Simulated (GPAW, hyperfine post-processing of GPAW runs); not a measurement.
# MgAl2Co2O6: isotropic lines and sites in a paramagnetic 27Al spectrum

Calculated values: DFT, revPBE+U, plane-wave PAW, GPAW setups, collinear spin, scalar-relativistic (GPAW), contact and point-dipole shifts scaled to 298 K with Θ = 0 K (a pure Curie law); spin-only moments, above the ordering temperature.

```xyz
11
Lattice="5.0948 0.0000 0.0000 -2.5430 4.4217 0.0000 -2.5409 -1.4770 4.7782" Properties=species:S:1:pos:R:3 pbc="T T T"
Co    2.5563    1.4749    2.0310
Co   -2.5251    1.4486    4.6729
Al    0.0166    2.9465    2.4328
Al    0.0043   -0.0072    0.2249
Mg    0.0095   -0.0040    2.9777
O     3.5370   -0.1801    1.3576
O    -0.7832    1.7051    3.6730
O    -1.5953    3.1510    1.3485
O     1.8774   -0.1738    3.6704
O     0.6363    1.4437    1.3570
O    -3.6101    2.8798    3.6694
```

27Al MAS at 7.05 T (78.3 MHz), 60 kHz, 298 K; contact and dipolar shift alone, no orbital or quadrupolar part; lines under 1.5 % of the strongest are left out. Lines of the NMR spectrum (strongest = 100):

| position (ppm) | intensity |
| --- | --- |
| 839.4 | 2.1 |
| 1605.9 | 7.1 |
| 2372.4 | 83 |
| 2412.6 | 100 |
| 3138.9 | 10 |

**Question.** Which lines are isotropic ones rather than spinning sidebands, and which Al atoms give them?

Sidebands are spaced by 767 ppm (the spinning rate over the resonance of 78.3 MHz). An isotropic line need not be the tallest: it is the area-weighted centre of its own family of sidebands, and the one that stays put when the rate is changed. Isotropic shifts: 2413 ppm for atom 3 (7 Co through links of 75° (3), 86° (3), 96° (3) and 138° (3)), reduced anisotropy 322 ppm; 2372 ppm for atom 4 (9 Co through links of 91 to 95° (6), 120° (3) and 143° (3)), reduced anisotropy -925 ppm. The families' total areas stand as 1:1; where areas are equal the match rests on the calculation.

Run time: 9.5 min on 4 MPI ranks of Arm Neoverse V1, shared host (GPAW, SCF, revPBE+U, spin-polarised, MgAl2Co2O6, 11 atoms, k-mesh 5×5×4, cutoff 500 eV).

[Logs are printed without paths, hosts, clocks, repeated set-up lines and the standing remarks that a program may print on its own settings, such as how far it seeks lower states.]

[Hosts, paths, dates, database ids (printed as entryN), source tags and the programs' standing remarks are cut or masked in the printed files.]
